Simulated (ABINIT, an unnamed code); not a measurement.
# TlCl (Pm-3m): G0W0 with ABINIT, start to end

How does a plane-wave GW calculation on TlCl (Pm-3m) run from the first input to the gap?

Main program and level: ABINIT 10.8.3; PBE and many-body steps on it, plane waves.

This is a report of a sequence of runs, with most program output left out.

The database entry behind the starting cell differs from later determinations by our own check (0.1 to 0.3 % short, probably kX units), so it need not match the best structure at ambient conditions.

## Step 1: Starting point

The structure is cubic, space group Pm-3m (No. 221). Conventional cell: a = 3.834 Å, b = 3.834 Å, c = 3.834 Å, α = 90.00°, β = 90.00°, γ = 90.00°. Nearest to Tl lie 8 Cl at 3.32 Å. Nearest to Cl lie 8 Tl at 3.32 Å. Farther neighbours and most contacts between anions are not listed.

Coordinates:

```cif
data_structure
_symmetry_space_group_name_H-M 'Pm-3m'
_symmetry_Int_Tables_number 221
_cell_length_a 3.8340
_cell_length_b 3.8340
_cell_length_c 3.8340
_cell_angle_alpha 90.000
_cell_angle_beta 90.000
_cell_angle_gamma 90.000
_cell_volume 56.36
loop_
_atom_site_label
_atom_site_type_symbol
_atom_site_symmetry_multiplicity
_atom_site_Wyckoff_symbol
_atom_site_fract_x
_atom_site_fract_y
_atom_site_fract_z
_atom_site_occupancy
Tl1 Tl 1 a 0.00000 0.00000 0.00000 1
Cl1 Cl 1 b 0.50000 0.50000 0.50000 1
```

The cell and positions come from the Crystallography Open Database and are kept as given unless a step says otherwise. Spin-orbit coupling is left out unless a step names it.

## Step 2: Ground state

This step: ABINIT 10.8.3; DFT, PBE, plane waves, norm-conserving pseudopotentials.

The ground-state density comes first.

run.abi reads:

```
acell 3*1.0 Angstrom
rprim 
  3.834000000000 0.000000000000 0.000000000000
  0.000000000000 3.834000000000 0.000000000000
  0.000000000000 0.000000000000 3.834000000000
ntypat 2
znucl 81 17
natom 2
typat 1 2
xred 
  0.000000000000 0.000000000000 0.000000000000
  0.500000000000 0.500000000000 0.500000000000
pp_dirpath "pseudos"
pseudos "Tl.upf, Cl.upf"
ecut 34
ngkpt 6 6 6
nshiftk 1
shiftk 0 0 0
kptopt 1
chksymbreak 0
nband 19
occopt 1
tolvrs 1e-10
nstep 60
prtwf 0
optforces 0
optstress 0
indata_prefix "in"
outdata_prefix "out"
tmpdata_prefix "tmp"
```

On the command line:

```sh
> OMP_NUM_THREADS=1 mpirun -n 4 abinit run.abi > log
```

Run time: 14 s. Hardware: 4 MPI ranks of Arm Neoverse V1, shared host; peak memory 0.3 GiB; 56 s of CPU time.

This step gave:

```
total energy               : -5647.1084 eV
gap                        : 2.082 eV
k of the valence top       : 0.5, 0, 0
k of the conduction bottom : 0.5, 0, 0
least direct gap           : 2.082 eV
```

The gap is direct, at (0.500, 0.000, 0.000).

## Step 3: Bands along the symmetry lines

The cheap functional maps the bands first; the places of the edges decide which points the dearer methods must see.

run.abi reads:

```
acell 3*1.0 Angstrom
rprim 
  3.834000000000 0.000000000000 0.000000000000
  0.000000000000 3.834000000000 0.000000000000
  0.000000000000 0.000000000000 3.834000000000
ntypat 2
znucl 81 17
natom 2
typat 1 2
xred 
  0.000000000000 0.000000000000 0.000000000000
  0.500000000000 0.500000000000 0.500000000000
pp_dirpath "pseudos"
pseudos "Tl.upf, Cl.upf"
ecut 34
iscf -2
irdden 1
kptopt 0
nkpt 50
kpt 
  0.00000000 0.00000000 0.00000000
  0.00000000 0.06250000 0.00000000
  0.00000000 0.12500000 0.00000000
  0.00000000 0.18750000 0.00000000
  0.00000000 0.25000000 0.00000000
  0.00000000 0.31250000 0.00000000
  0.00000000 0.37500000 0.00000000
  0.00000000 0.43750000 0.00000000
  0.00000000 0.50000000 0.00000000
  0.06250000 0.50000000 0.00000000
  0.12500000 0.50000000 0.00000000
  0.18750000 0.50000000 0.00000000
  0.25000000 0.50000000 0.00000000
  0.31250000 0.50000000 0.00000000
  0.37500000 0.50000000 0.00000000
  0.43750000 0.50000000 0.00000000
  0.50000000 0.50000000 0.00000000
  0.43750000 0.43750000 0.00000000
  0.37500000 0.37500000 0.00000000
  0.31250000 0.31250000 0.00000000
  0.25000000 0.25000000 0.00000000
  0.18750000 0.18750000 0.00000000
  0.12500000 0.12500000 0.00000000
  0.06250000 0.06250000 0.00000000
  0.00000000 0.00000000 0.00000000
  0.06250000 0.06250000 0.06250000
  0.12500000 0.12500000 0.12500000
  0.18750000 0.18750000 0.18750000
  0.25000000 0.25000000 0.25000000
  0.31250000 0.31250000 0.31250000
  0.37500000 0.37500000 0.37500000
  0.43750000 0.43750000 0.43750000
  0.50000000 0.50000000 0.50000000
  0.43750000 0.50000000 0.43750000
  0.37500000 0.50000000 0.37500000
  0.31250000 0.50000000 0.31250000
  0.25000000 0.50000000 0.25000000
  0.18750000 0.50000000 0.18750000
  0.12500000 0.50000000 0.12500000
  0.06250000 0.50000000 0.06250000
  0.00000000 0.50000000 0.00000000
  0.50000000 0.50000000 0.50000000
  0.50000000 0.50000000 0.43750000
  0.50000000 0.50000000 0.37500000
  0.50000000 0.50000000 0.31250000
  0.50000000 0.50000000 0.25000000
  0.50000000 0.50000000 0.18750000
  0.50000000 0.50000000 0.12500000
  0.50000000 0.50000000 0.06250000
  0.50000000 0.50000000 0.00000000
istwfk *1
nband 21
nbdbuf 2
tolwfr 1e-08
nstep 40
prtwf 0
prtvol 0
indata_prefix "in"
outdata_prefix "out"
tmpdata_prefix "tmp"
```

Wall time 17 s (4 MPI ranks); peak memory 0.3 GiB; 66 s of CPU time.

This step gave:

- gap: 2.082 eV
- k of the valence top: 0, 0.5, 0
- k of the conduction bottom: 0, 0.5, 0
- least direct gap: 2.082 eV

The gap is 2.082 eV, as in the run before at this level.

The electronic bands at the labelled points (eV, zero at the top of the highest filled band):

```csv
point,band 11,band 12,band 13,band 14,band 15,band 16,band 17,band 18
Γ,-4.56,-1.53,-1.53,-1.53,7.80,7.80,7.82,7.82
halfway,-5.02,-1.32,-1.32,-1.02,4.44,7.18,7.18,8.16
X,-5.44,-1.10,-1.10,0.00,2.08,6.56,6.56,8.73
halfway,-4.87,-2.21,-1.07,-1.01,3.49,5.45,7.27,9.26
M,-3.36,-2.99,-2.99,-1.05,4.89,4.89,8.40,8.47
halfway,-4.88,-2.29,-1.20,-0.48,4.12,5.60,7.27,9.32
Γ,-4.56,-1.53,-1.53,-1.53,7.80,7.80,7.82,7.82
halfway,-4.60,-1.97,-1.97,-0.62,4.83,4.83,5.36,10.57
R,-2.16,-2.02,-2.02,-2.02,2.54,2.54,2.54,12.84
halfway,-4.30,-2.19,-1.60,-1.27,3.73,4.04,6.31,10.48
X,-5.44,-1.10,-1.10,0.00,2.08,6.56,6.56,8.73
jump to R,-2.16,-2.02,-2.02,-2.02,2.54,2.54,2.54,12.84
halfway,-2.89,-2.56,-2.56,-1.58,3.67,3.67,4.82,10.16
M,-3.36,-2.99,-2.99,-1.05,4.89,4.89,8.40,8.47
```

## Step 4: Empty states on the mesh, 4×4×4 mesh, 190 bands

The sums over transitions need many empty states on a uniform mesh; this step solves for them.

run.abi reads:

```
acell 3*1.0 Angstrom
rprim 
  3.834000000000 0.000000000000 0.000000000000
  0.000000000000 3.834000000000 0.000000000000
  0.000000000000 0.000000000000 3.834000000000
ntypat 2
znucl 81 17
natom 2
typat 1 2
xred 
  0.000000000000 0.000000000000 0.000000000000
  0.500000000000 0.500000000000 0.500000000000
pp_dirpath "pseudos"
pseudos "Tl.upf, Cl.upf"
ecut 34
ngkpt 4 4 4
nshiftk 1
shiftk 0 0 0
kptopt 1
chksymbreak 0
irdden 1
istwfk *1
nband 190
prtvol 0
optdriver 6
gwr_task "HDIAGO"
paral_kgb 0
occopt 1
indata_prefix "in"
outdata_prefix "out"
tmpdata_prefix "tmp"
```

Elapsed: 1.7 min, on 4 MPI ranks; peak memory 3 GiB.

Numbers from this step:

```
gap                                                           : 2.082 eV
k of the valence top                                          : 0.5, 0, 0
k of the conduction bottom                                    : 0.5, 0, 0
least direct gap                                              : 2.082 eV
k points computed                                             : 10
lowest point of the top converged band, above the valence top : 111.2298 eV
```

On this mesh the gap is 2.082 eV.

## Step 5: Screening, 4×4×4 mesh, 182 bands, screening to 217.7 eV

The RPA dielectric matrix is built and inverted for each q.

This step: RPA screening on PBE, plane waves, norm-conserving pseudopotentials.

Changes to run.abi since step 4:

```diff
@@ -20,10 +20,11 @@
 chksymbreak 0
-irdden 1
 istwfk *1
-nband 190
-prtvol 0
-optdriver 6
-gwr_task "HDIAGO"
-paral_kgb 0
 occopt 1
+irdwfk 1
+optdriver 3
+nband 182
+ecuteps 8
+inclvkb 2
+awtr 1
+symchi 1
 indata_prefix "in"
```

Elapsed: 2.7 min, on 4 MPI ranks; peak memory 1.5 GiB; 11 min of CPU time.

Numbers from this step:

| Property | Result |
| --- | --- |
| ε∞ with local fields, on this mesh, along the program's q direction | 5.510 |
| the same without local fields | 6.458 |
| plasma frequency | 26.17 eV |
| plane waves in the screening matrix | 437 |

Local fields lower ε∞ by 15 %. On a Γ-centred mesh this coarse the value itself is usually too large, while a short band sum pulls it down.

## Step 6: Self-energy, 4×4×4 mesh, 182 bands, screening to 217.7 eV

The self-energy is evaluated for the states that the input lists, and the levels follow from it, in one-shot runs by the linearised quasiparticle equation.

This step: G0W0 on PBE, plane waves, norm-conserving pseudopotentials.

Changes to run.abi since step 5:

```diff
@@ -23,8 +23,17 @@
 irdwfk 1
-optdriver 3
+optdriver 4
 nband 182
+gwcalctyp 0
+ecutsigx 34
+symsigma 1
+nkptgw 2
+kptgw 
+  0.5000000000 0.0000000000 0.0000000000
+  0.0000000000 0.0000000000 0.0000000000
+bdgw 
+  12 17
+  12 16
 ecuteps 8
-inclvkb 2
-awtr 1
-symchi 1
+irdscr 1
+ppmodel 1
 indata_prefix "in"
```

It took 68 s on 4 MPI ranks; peak memory 1.7 GiB; 4.5 min of CPU time.

This step gave:

```
G0W0 gap on the points computed              : 3.378 eV
starting gap on the mesh                     : 2.082 eV
k of the valence top                         : 0.5, 0, 0
k of the conduction bottom                   : 0.5, 0, 0
Z at the valence top                         : 0.796
Z at the conduction bottom                   : 0.832
least direct G0W0 gap on the computed points : 3.378 eV
```

The gap on the mesh goes from 2.08 eV to 3.38 eV, a correction of +1.30 eV.

Limits: finite bands, cutoff and mesh; no spin-orbit coupling; coarse k mesh. v1 is the top filled band, c1 the lowest empty one. Levels before and after the correction, in eV, zero at the valence-band top of each column:

```csv
,conduction bottom,valence top
Kohn-Sham,2.08,0.00
G0W0,3.38,0.00
```

```csv
,level,energy (eV)
Kohn-Sham,(0.5 0 0) v3-v2,-1.096
Kohn-Sham,(0.5 0 0) v1,0.000
Kohn-Sham,(0.5 0 0) c1,2.082
Kohn-Sham,(0.5 0 0) c2-c3,6.557
G0W0,(0.5 0 0) v3-v2,-1.280
G0W0,(0.5 0 0) v1,0.000
G0W0,(0.5 0 0) c1,3.378
G0W0,(0.5 0 0) c2-c3,8.243
```

## Step 7: Where the time went

Times are wall times on 4 MPI ranks of Arm Neoverse V1, shared host, good to a factor of about two.

```csv
step,time,share,memory (GiB)
ground state,14 s,4 %,0.3
bands along the symmetry lines,17 s,5 %,0.3
empty states on the mesh,1.7 min,28 %,3.0
screening,2.7 min,45 %,1.5
self-energy,68 s,19 %,1.7
```

## Step 8: Results

- PBE gap: 2.08 eV, direct
- G0W0 gap on the mesh: 3.38 eV
- GW settings: 4×4×4 mesh, 182 bands, screening to 217.7 eV, Godby-Needs plasmon pole
- known limits: not at the basis limit; no spin-orbit coupling; coarse k mesh

**Reading.** G0W0 moves the gap on the mesh from 2.08 eV to 3.38 eV (+1.30 eV), with Z of 0.80 and 0.83 at the edges. Local fields lower the RPA ε∞ on this mesh from 6.46 to 5.51; a Γ-centred mesh this coarse tends to raise both, most where the direct gap is narrow, while a short band sum lowers them. Only 2 of the mesh's irreducible points were corrected, so a valley elsewhere could overtake. The dearest step here is «screening». Bands and cutoff are finite, so the gap is not at the basis limit. The miss can reach some tenths of an eV and take either sign; the mesh is an error of its own. In the G0W0 run levels were corrected at 2 k points alone, so a gap called «on the mesh» is the least over those, and an edge elsewhere would be missed. The 4×4×4 mesh is coarse for this cell, which bears on the long-range parts of exchange and screening. Where an edge is built on 6p states of lead, bismuth or thallium, scalar-relativistic gaps usually stand too wide, by a few tenths to over one eV. The many-body steps are scalar-relativistic: spin-orbit coupling is not in them.

[Paths, hosts, dates, memory and timing lines, banners, echoed tables and standing remarks are left out of the program output.]

[Logs are printed without paths, hosts, clocks, repeated set-up lines and the standing remarks that a program may print on its own settings, such as how far it seeks lower states.]

[Runs of the session that timed out or met a known fault of the program may be left out.]

[Hosts, paths, dates, database ids (printed as entryN), source tags and the programs' standing remarks are cut or masked in the printed files.]

[G0W0 gaps are taken among the corrected bands and points alone; a level outside them can change the order at an edge.]

[Where the unnamed code stands beside ABINIT at settings called matched, ABINIT's density can come from a denser mesh and the files from another edition; pairs whose starting gaps differed by over 0.03 eV were left out, so agreement reads better than it is.]
